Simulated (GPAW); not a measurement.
Computed results, one entry a study.

## Angle-resolved view of monolayer T-PbI2

The cell holds 3 atoms: 2 I and 1 Pb. Its edges and angles: a = 4.555 Å, b = 4.555 Å, c = 18.698 Å, α = 90.0°, β = 90.0°, γ = 120.0°. It derives from PbI2. How the cell was made: sheets cut from a layered crystal; 1 sheet; biaxial strain (%): 0.; then relaxed. Regions: L1, 1 atom (1 I); L2, 1 atom (1 Pb); L3, 1 atom (1 I). Vacuum lies along c.

```
method                        : DFT, PBEsol, PAW datasets of GPAW, plane waves, scalar-relativistic
program                       : GPAW 26.7.0
settings of one run           : cutoff 420 eV, 6×6×1 k-mesh, Fermi-Dirac occupations, smearing width 0.02 eV, gpaw pw, DOS method Gaussian, spectral half width 0.2 eV, supercell matrix ([1, 0, 0], [0, 1, 0], [0, 0, 1]), primitive lattice ([4.555, 0.0, 0.0], [-2.2775, 3.944746, 0.0], [0.0, 0.0, 18.69781]) Å, weights of the smooth orbitals' Fourier coefficients, renormalised
cost                          : 2 runs, 51 s in all on 4 MPI ranks of Intel Xeon 6975P-C (Granite Rapids), shared host (the runs of this entry)
notes                         : Spin–orbit coupling is left out, which matters for the heavy atoms here. The affinity uses the Kohn–Sham gap, which is too small, so the true affinity is lower and the true ionisation potential usually higher.
ionisation potential          : 6.33 eV
electron affinity (Kohn–Sham) : 3.92 eV
```

The valence top of monolayer T-PbI2 lies 6.33 eV below the vacuum and the lowest empty level 3.92 eV. The gap on the path is indirect, from a point between K and Γ to Γ.

[Logs are printed without paths, hosts, clocks, repeated set-up lines and the standing remarks that a program may print on its own settings, such as how far it seeks lower states.]

[Hosts, paths, dates, database ids (printed as entryN), source tags and the programs' standing remarks are cut or masked in the printed files.]

[Maps of the electrostatic potential energy from the unnamed code leave out the sawtooth potential of an applied field or a dipole correction, so their vacuum need not be flat; work functions include it.]
